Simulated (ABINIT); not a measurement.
## Quasiparticle gap of CdTe (F-43m) in ABINIT

Aim: the G0W0 gap of CdTe (F-43m) on PBE, step by step.

Main program and level: ABINIT 10.8.3; PBE and many-body steps on it, plane waves.

**The experiments to reproduce.**

- Gap 1.32 ± 0.02 eV: direct optical gap from Tauc analysis, 2.5 h deposition; UV-vis diffuse reflectance; film (electrodeposited 2.5 h on FTO, nearly stoichiometric) (“Electrodeposition of CdTe Thin Films for Solar Energy Water Splitting”, 2020, pmc:7177234).

- Gap 1.592 eV: near-band-edge L1 bound-exciton energy extrapolated to 0 K (Varshni), slightly below the true gap; temperature-dependent photoluminescence; 0 K; bulk crystal (vertical Bridgman single crystal) (“Photoluminescence characteristics of Cd1-xMnxTe single crystals grown by the vertical Bridgman method”, 2012, pmc:3275455).

- Gap 1.48 ± 0.02 eV: direct optical gap from Tauc analysis, 1.5 h deposition; UV-vis diffuse reflectance; film (electrodeposited 1.5 h on FTO, Te-rich) (“Electrodeposition of CdTe Thin Films for Solar Energy Water Splitting”, 2020, pmc:7177234).

### Step 1. The structure

Symmetry: F-43m, No. 216, cubic system. The conventional cell has a = 6.480 Å, b = 6.480 Å, c = 6.480 Å, α = 90.00°, β = 90.00°, γ = 90.00°. Nearest to Cd lie 4 Te at 2.81 Å. Te has 4 Cd at 2.81 Å nearest. Farther neighbours and most contacts between anions are not listed.

The cell and positions come from the Crystallography Open Database and are kept as given unless a step says otherwise. Spin-orbit coupling is left out unless a step names it.

### Step 2. Ground state

This step: ABINIT 10.8.3; DFT, PBE, plane waves, norm-conserving pseudopotentials.

The ground-state density comes first.

run.abi

```
acell 3*1.0 Angstrom
rprim 
  0.000000000000 3.240000000000 3.240000000000
  3.240000000000 0.000000000000 3.240000000000
  3.240000000000 3.240000000000 0.000000000000
ntypat 2
znucl 48 52
natom 2
typat 1 2
xred 
  0.000000000000 0.000000000000 0.000000000000
  0.250000000000 0.250000000000 0.250000000000
pp_dirpath "pseudos"
pseudos "Cd.upf, Te.upf"
ecut 47
ngkpt 6 6 6
nshiftk 1
shiftk 0 0 0
kptopt 1
chksymbreak 0
nband 27
occopt 1
tolvrs 1e-10
nstep 60
prtwf 0
indata_prefix "in"
outdata_prefix "out"
tmpdata_prefix "tmp"
```

Run with:

```
OMP_NUM_THREADS=1 mpirun -n 4 abinit run.abi > log
```

Numbers of over 12 decimals in the logs are rounded to 6 here.

Log:

```text
.Version 10.8.3 of ABINIT. v10.8.2 released Aug 2026.

 Symmetries : space group F-4 3 m (#216); Bravais cF (face-center cubic)
================================================================================
 Values of the parameters that define the memory need of the present run
     intxc =       0    ionmov =       0      iscf =       7    lmnmax =       8
     lnmax =       8     mgfft =      54  mpssoang =       4    mqgrid =    3001
     natom =       2  nloc_mem =       1    nspden =       1   nspinor =       1
    nsppol =       1      nsym =      24    n1xccc =    2501    ntypat =       2
    occopt =       1   xclevel =       2
-    mband =          27        mffmem =           1         mkmem =           4
       mpw =        7099          nfft =      157464          nkpt =          16
================================================================================
  Rough estimation (10% accuracy) of disk space for files :
================================================================================

--------------------------------------------------------------------------------
------------- Echo of variables that govern the present computation ------------
--------------------------------------------------------------------------------
 -outvars: echo values of preprocessed input variables --------
            acell      1.8897261259E+00  1.8897261259E+00  1.8897261259E+00 Bohr

      chksymbreak           0
             ecut      4.70000000E+01 Hartree
-          fftalg         312

              ixc     -101130
              kpt      0.00000000E+00  0.00000000E+00  0.00000000E+00
                       1.66666667E-01  0.00000000E+00  0.00000000E+00
                       3.33333333E-01  0.00000000E+00  0.00000000E+00
                       5.00000000E-01  0.00000000E+00  0.00000000E+00
                       1.66666667E-01  1.66666667E-01  0.00000000E+00
                       3.33333333E-01  1.66666667E-01  0.00000000E+00
                       5.00000000E-01  1.66666667E-01  0.00000000E+00
                      -3.33333333E-01  1.66666667E-01  0.00000000E+00
                      -1.66666667E-01  1.66666667E-01  0.00000000E+00
   [... 5 further rows ...]
                      -3.33333333E-01  3.33333333E-01  1.66666667E-01
                      -3.33333333E-01  5.00000000E-01  1.66666667E-01
         kptrlatt        6    0    0      0    6    0      0    0    6
          kptrlen      5.19529396E+01
P           mkmem           4
            natom           2
            nband          27
            ngfft          54      54      54
             nkpt          16
            nstep          60
             nsym          24
           ntypat           2
              occ      2.000000  2.000000  2.000000  2.000000  2.000000  2.000000
                       2.000000  2.000000  2.000000  2.000000  2.000000  2.000000
                       2.000000  2.000000  2.000000  2.000000  2.000000  2.000000
                       2.000000  2.000000  2.000000  2.000000  0.000000  0.000000
[...]
prtwf           0
            rprim      0.0000000000E+00  3.2400000000E+00  3.2400000000E+00
[...]
spgroup         216

           tolvrs      1.00000000E-10

             xred      0.0000000000E+00  0.0000000000E+00  0.0000000000E+00
[...]
znucl       48.00000   52.00000

================================================================================

 chkinp: Checking input parameters for consistency.

================================================================================
== DATASET  1 ==================================================================
-   mpi_nproc: 4, omp_nthreads: 1 (-1 if OMP is not activated)

--- !DatasetInfo
iteration_state: {dtset: 1, }
dimensions: {natom: 2, nkpt: 16, mband: 27, nsppol: 1, nspinor: 1, nspden: 1, mpw: 7099, }
cutoff_energies: {ecut:  47.0, pawecutdg:  -1.0, }
electrons: {nelect:   4.40000000E+01, charge:   0.00000000E+00, occopt:   1.00000000E+00, tsmear:   1.00000000E-02, }

 Real(R)+Recip(G) space primitive vectors, cartesian coordinates (Bohr,Bohr^-1):
 R(1)=  0.0000000  6.1227126  6.1227126  G(1)= -0.0816631  0.0816631  0.0816631
 R(2)=  6.1227126  0.0000000  6.1227126  G(2)=  0.0816631 -0.0816631  0.0816631
 R(3)=  6.1227126  6.1227126  0.0000000  G(3)=  0.0816631  0.0816631 -0.0816631
 Unit cell volume ucvol=  4.5905173E+02 bohr^3
 Angles (23,13,12)=  6.00000000E+01  6.00000000E+01  6.00000000E+01 degrees

 getcut: wavevector=  0.0000  0.0000  0.0000  ngfft=  54  54  54
         ecut(hartree)=     47.000   => boxcut(ratio)=   2.02148

--- Pseudopotential description ------------------------------------------------
- Cd Generated using ONCVPSP code by D. R. Hamann
- 48.00000  20.00000  171031                  znucl, zion, pspdat
12 -101130 2 -1 1368                          pspcod,pspxc,lmax,lloc,mmax
     nproj     2     2     2     0
  pspatm : epsatm=   19.67729986
         --- l  ekb(1:nproj) -->
[...]
pspatm: atomic psp has been read  and splines computed

- Te Generated using ONCVPSP code by D. R. Hamann
- 52.00000  24.00000  220131                  znucl, zion, pspdat
12 -101130 3 -1 1294                          pspcod,pspxc,lmax,lloc,mmax
     nproj     2     2     2     2
  pspatm : epsatm=   28.89495404
         --- l  ekb(1:nproj) -->
[...]
pspatm: atomic psp has been read  and splines computed

   2.13717917E+03                                ecore*ucvol(ha*bohr**3)
--------------------------------------------------------------------------------

_setup2: Arith. and geom. avg. npw (full set) are    7068.301    7068.284

================================================================================

--- !BeginCycle
iteration_state: {dtset: 1, }
solver: {iscf: 7, nstep: 60, nline: 4, wfoptalg: 0, }
tolerances: {tolvrs: 1.00E-10, }

     iter   Etot(hartree)      deltaE(h)  residm     vres2
 ETOT  1  -455.01451075098    -4.550E+02 5.250E-01 3.250E+02
 ETOT  2  -455.67603146776    -6.615E-01 1.543E-02 1.512E+02
 ETOT  3  -455.69372177424    -1.769E-02 7.941E-04 3.237E+00
 ETOT  4  -455.69383783588    -1.161E-04 1.955E-04 1.309E+00
 ETOT  5  -455.69391768050    -7.984E-05 9.521E-05 1.957E-01
 ETOT  6  -455.69394047356    -2.279E-05 6.636E-05 1.669E-02
 ETOT  7  -455.69394135313    -8.796E-07 4.673E-05 7.624E-04
 ETOT  8  -455.69394139116    -3.803E-08 3.583E-05 2.327E-05
 ETOT  9  -455.69394139298    -1.820E-09 2.608E-05 1.724E-06
 ETOT 10  -455.69394139315    -1.739E-10 2.059E-05 8.402E-08
 ETOT 11  -455.69394139315     6.082E-12 1.461E-05 2.478E-09
 ETOT 12  -455.69394139313     1.506E-11 1.183E-05 2.398E-11

 At SCF step   12       vres2   =  2.40E-11 < tolvrs=  1.00E-10 =>converged.

 Cartesian components of stress tensor (hartree/bohr^3)
  sigma(1 1)=  3.12304942E-06  sigma(3 2)=  0.00000000E+00
  sigma(2 2)=  3.12304942E-06  sigma(3 1)=  0.00000000E+00
  sigma(3 3)=  3.12304942E-06  sigma(2 1)=  0.00000000E+00

--- !ResultsGS
iteration_state: {dtset: 1, }
comment   : Summary of ground state results
lattice_vectors:
- [  0.0000000,   6.1227126,   6.1227126, ]
- [  6.1227126,   0.0000000,   6.1227126, ]
- [  6.1227126,   6.1227126,   0.0000000, ]
lattice_lengths: [   8.65882,    8.65882,    8.65882, ]
lattice_angles: [ 60.000,  60.000,  60.000, ] # degrees, (23, 13, 12)
lattice_volume:   4.5905173E+02
convergence: {deltae:  1.506E-11, res2:  2.398E-11, residm:  1.183E-05, diffor: null, }
etotal    :  -4.55693941E+02
entropy   :   0.00000000E+00
fermie    :   1.98221920E-01
cartesian_stress_tensor: # hartree/bohr^3
- [  3.12304942E-06,   0.00000000E+00,   0.00000000E+00, ]
- [  0.00000000E+00,   3.12304942E-06,   0.00000000E+00, ]
- [  0.00000000E+00,   0.00000000E+00,   3.12304942E-06, ]
pressure_GPa:  -9.1883E-02
xred      :
- [  0.0000E+00,   0.0000E+00,   0.0000E+00, Cd]
- [  2.5000E-01,   2.5000E-01,   2.5000E-01, Te]
cartesian_forces: # hartree/bohr
- [ -0.00000000E+00,  -0.00000000E+00,  -0.00000000E+00, ]
- [ -0.00000000E+00,  -0.00000000E+00,  -0.00000000E+00, ]
force_length_stats: {min:   0.00000000E+00, max:   0.00000000E+00, mean:   0.00000000E+00, }

 Integrated electronic density in atomic spheres:
 ------------------------------------------------
 Atom  Sphere_radius  Integrated_density
    1        2.00000         17.16315695
    2        2.00000         19.94816551
================================================================================

 ----iterations are completed or convergence reached----

 Mean square residual over all n,k,spin=   27.379E-09; max=  11.825E-06
 reduced coordinates (array xred) for    2 atoms
       0.000000000000      0.000000000000      0.000000000000
       0.250000000000      0.250000000000      0.250000000000
 rms dE/dt=  0.0000E+00; max dE/dt=  0.0000E+00; dE/dt below (all hartree)
    1       0.000000000000      0.000000000000      0.000000000000
    2       0.000000000000      0.000000000000      0.000000000000

 cartesian coordinates (angstrom) at end:
    1      0.000000     0.000000     0.000000
    2      1.620000     1.620000     1.620000

 cartesian forces (hartree/bohr) at end:
    1     -0.000000    -0.000000    -0.000000
    2     -0.000000    -0.000000    -0.000000
 frms,max,avg= 0.0000000E+00 0.0000000E+00   0.000E+00  0.000E+00  0.000E+00 h/b

 cartesian forces (eV/Angstrom) at end:
    1     -0.000000    -0.000000    -0.000000
    2     -0.000000    -0.000000    -0.000000
 frms,max,avg= 0.0000000E+00 0.0000000E+00   0.000E+00  0.000E+00  0.000E+00 e/A
 length scales=  1.889726125908  1.889726125908  1.889726125908 bohr
              =  1.000000000000  1.000000000000  1.000000000000 angstroms
 prteigrs : about to open file out_EIG
 Fermi (or HOMO) energy (hartree) =   0.19822   Average Vxc (hartree)=  -0.33179
 Eigenvalues (hartree) for nkpt=  16  k points:
 kpt#   1, nband= 27, wtk=  0.00463, kpt=  0.0000  0.0000  0.0000 (reduced coord)
  -5.63480   -3.79831   -3.79831   -3.79831   -3.55711   -2.12531   -2.12531   -2.12531
  -1.12571   -1.12571   -1.12571   -1.12542   -1.12542   -0.21246   -0.10626   -0.10626
  -0.10626   -0.09670   -0.09670    0.19822    0.19822    0.19822    0.22653    0.36807
   0.36807    0.36807    0.47246
 prteigrs : prtvol=0 or 1, do not print more k-points.

--- !EnergyTerms
iteration_state     : {dtset: 1, }
comment             : Components of total free energy in Hartree
kinetic             :  1.56465594521762E+02
hartree             :  1.70310574388539E+02
xc                  : -6.03547126857411E+01
Ewald energy        : -2.14148704060345E+02
psp_core            :  4.65563907701293E+00
local_psp           : -5.08624947885489E+02
non_local_psp       : -3.99738474886976E+00
total_energy        : -4.55693941393132E+02
total_energy_eV     : -1.24000638492019E+04
band_energy         : -6.58421566859635E+01

 Cartesian components of stress tensor (hartree/bohr^3)
  sigma(1 1)=  3.12304942E-06  sigma(3 2)=  0.00000000E+00
  sigma(2 2)=  3.12304942E-06  sigma(3 1)=  0.00000000E+00
  sigma(3 3)=  3.12304942E-06  sigma(2 1)=  0.00000000E+00

-Cartesian components of stress tensor (GPa)         [Pressure= -9.1883E-02 GPa]
- sigma(1 1)=  9.18832863E-02  sigma(3 2)=  0.00000000E+00
- sigma(2 2)=  9.18832863E-02  sigma(3 1)=  0.00000000E+00
- sigma(3 3)=  9.18832863E-02  sigma(2 1)=  0.00000000E+00

== END DATASET(S) ==============================================================
================================================================================

 -outvars: echo values of variables after computation  --------
           etotal     -4.5569394139E+02
            nband          27
             nkpt          16
          spgroup         216
 [... the other variables as echoed above ...]

 Calculation completed.
```

The job ended after 42 s (4 MPI ranks of Arm Neoverse V1, shared host; peak memory 0.44 GiB).

Numbers from this step:

- total energy: -12400.0638 eV
- gap: 0.7704 eV
- k of the valence top: 0, 0, 0
- k of the conduction bottom: 0, 0, 0
- least direct gap: 0.7704 eV
- pressure: -0.09188 GPa

The gap is direct, at Γ.

The cutoff was set for levels, not for stress, so the pressure can be off by some GPa.

(Continued in part 2 of 3.)

[Paths, hosts, dates, memory and timing lines, banners, echoed tables and standing remarks are left out of the program output.]

[Logs are printed without paths, hosts, clocks, repeated set-up lines and the standing remarks that a program may print on its own settings, such as how far it seeks lower states.]

[Runs of the session that timed out or met a known fault of the program may be left out.]

[Hosts, paths, dates, database ids (printed as entryN), source tags and the programs' standing remarks are cut or masked in the printed files.]

[G0W0 gaps are taken among the corrected bands and points alone; a level outside them can change the order at an edge.]

[Where the unnamed code stands beside ABINIT at settings called matched, ABINIT's density can come from a denser mesh and the files from another edition; pairs whose starting gaps differed by over 0.03 eV were left out, so agreement reads better than it is.]
